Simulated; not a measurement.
# AlRu (Pm-3m): energy less the reference against strain, fitted and tested on a withheld row

System: AlRu (Pm-3m), 1 Al and 1 Ru in the cell. From the study “AlRu (Pm-3m): modes against biaxial strain in the (111) plane”.

Method: DFT PBEsol, scalar-relativistic, plane waves, PAW; PAW set soft_1. Settings shared by all rows: cutoff 420 eV. The runs are without spin polarisation, although the cell has an odd electron count. The PAW files were made for PBE; the program adapts parts of them to the functional of the run, but their partial waves stay those of PBE, an approximation that was not tested in this session. Only the zone centre was solved, so an instability at another wavevector cannot show here.

Stress is positive in compression; energies are extrapolated to zero smearing, and E0 is that at rest; the edges not held and the atoms are relaxed in each cell; all runs use 16×16×16 k points and Methfessel-Paxton smearing of 0.2 eV.

The table, with one value held back:

```csv
strain (%),energy less the reference (meV/atom)
-4,62.78
-3,34.76
-2,15.19
-1,3.73
0,0.00
1,3.61
2,14.13
3,?
4,54.28
```

Q: What energy less the reference should the row at strain = 3 % hold? Fit a suitable law to the other rows.

**Law.** Counted from rest, the energy starts with the square of the strain, and a cubic term holds the first anharmonic part. In symbols, E = c2 x² + c3 x³, x in %, with energy less the reference in meV/atom.

**Fit.** Least squares on 7 rows gives c2 = 3.6591 and c3 = -0.066507.

```csv
strain (%),computed,fit,computed − fit
-4,62.78,62.802,-0.022
-3,34.76,34.728,0.032
-2,15.19,15.168,0.022
-1,3.73,3.726,0.004
1,3.61,3.593,0.017
2,14.13,14.104,0.026
4,54.28,54.289,-0.009
```

The cubic term is negative, so stretching costs less than compression of the same size.

**Prediction.** At strain = 3 % the law predicts 31.136 meV/atom. The computed value is 31.16 meV/atom, 0.024 above the prediction. The row lies between fitted rows, so this is an interpolation. The miss is about equal to the rms residual of the fit, 0.021.

Wall times in the study that this comes from, which may hold more runs than are used here (PBEsol, AlRu, 2 atoms, cutoff 420 eV), all on 4 threads of Arm Neoverse V1, shared host:

| run | k-mesh | runs | wall time |
| --- | --- | --- | --- |
| cell relaxation | 14×14×14 | 1 | 3.2 s |
| cell relaxation | 16×16×16 | 9 | 3.6 to 13 s each |
| DFPT phonons | 16×16×16 | 9 | 9.5 to 29 s each |

[Logs are printed without paths, hosts, clocks, repeated set-up lines and the standing remarks that a program may print on its own settings, such as how far it seeks lower states.]

[Hosts, paths, dates, database ids (printed as entryN), source tags and the programs' standing remarks are cut or masked in the printed files.]
